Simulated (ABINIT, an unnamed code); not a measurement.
BeSe (F-43m), treated twice.

The database entry behind the starting cell differs from later determinations by our own check (about 1.3 % short), so it need not match the best structure at ambient conditions.

```cif
data_structure
_symmetry_space_group_name_H-M 'P 1'
_symmetry_Int_Tables_number 1
_cell_length_a 3.5850
_cell_length_b 3.5850
_cell_length_c 3.5850
_cell_angle_alpha 60.000
_cell_angle_beta 60.000
_cell_angle_gamma 60.000
_cell_volume 32.58
loop_
_atom_site_label
_atom_site_type_symbol
_atom_site_fract_x
_atom_site_fract_y
_atom_site_fract_z
_atom_site_occupancy
Be1 Be 0.00000 0.00000 0.00000 1
Se2 Se 0.25000 0.25000 0.25000 1
```

The cell and positions come from the Crystallography Open Database and are kept as given unless a step says otherwise.

The first (ABINIT, G0W0 on PBE, norm-conserving files, 4×4×4 mesh, 40 bands, screening to 114.3 eV, Godby-Needs plasmon pole) moved the gap on the mesh from 2.54 eV to 4.21 eV.

Q: What gap does the second give (ABINIT, G0W0 on PBE, norm-conserving files, 4×4×4 mesh, 83 bands, screening to 176.9 eV, Godby-Needs plasmon pole)?

4.33 eV, that is +0.12 eV from the first. More bands and a higher cutoff deepen the correlation part, unequally for the two edges.

In the G0W0 run levels were corrected at 2 k points alone, so a gap called «on the mesh» is the least over those, and an edge elsewhere would be missed.

The 4×4×4 mesh is coarse for this cell, which bears on the long-range parts of exchange and screening.

Measured cost of this study's runs, whether or not they are used above (ABINIT, PBE, BeSe, 2 atoms, cutoff 39 Ha), all on 1 thread of Arm Neoverse V1, shared host:

| run | k-mesh | bands | screening cutoff | frequencies | wall time |
| --- | --- | --- | --- | --- | --- |
| SCF | 8×8×8 | – | – | – | 36 s |
| states at fixed density | 4×4×4 | 91 | – | – | 47 s |
| screening | 4×4×4 | 40 | 4.2 Ha | plasmon pole | 15 s |
| G0W0 self-energy | 4×4×4 | 40 | 4.2 Ha | plasmon pole | 5.1 s |
| screening | 4×4×4 | 83 | 6.5 Ha | plasmon pole | 48 s |
| G0W0 self-energy | 4×4×4 | 83 | 6.5 Ha | plasmon pole | 16 s |

Each time is that of one step. Some steps read the files of earlier runs, which need not all be listed here.

[Paths, hosts, dates, memory and timing lines, banners, echoed tables and standing remarks are left out of the program output.]

[Logs are printed without paths, hosts, clocks, repeated set-up lines and the standing remarks that a program may print on its own settings, such as how far it seeks lower states.]

[Runs of the session that timed out or met a known fault of the program may be left out.]

[Hosts, paths, dates, database ids (printed as entryN), source tags and the programs' standing remarks are cut or masked in the printed files.]

[G0W0 gaps are taken among the corrected bands and points alone; a level outside them can change the order at an edge.]

[Where the unnamed code stands beside ABINIT at settings called matched, ABINIT's density can come from a denser mesh and the files from another edition; pairs whose starting gaps differed by over 0.03 eV were left out, so agreement reads better than it is.]
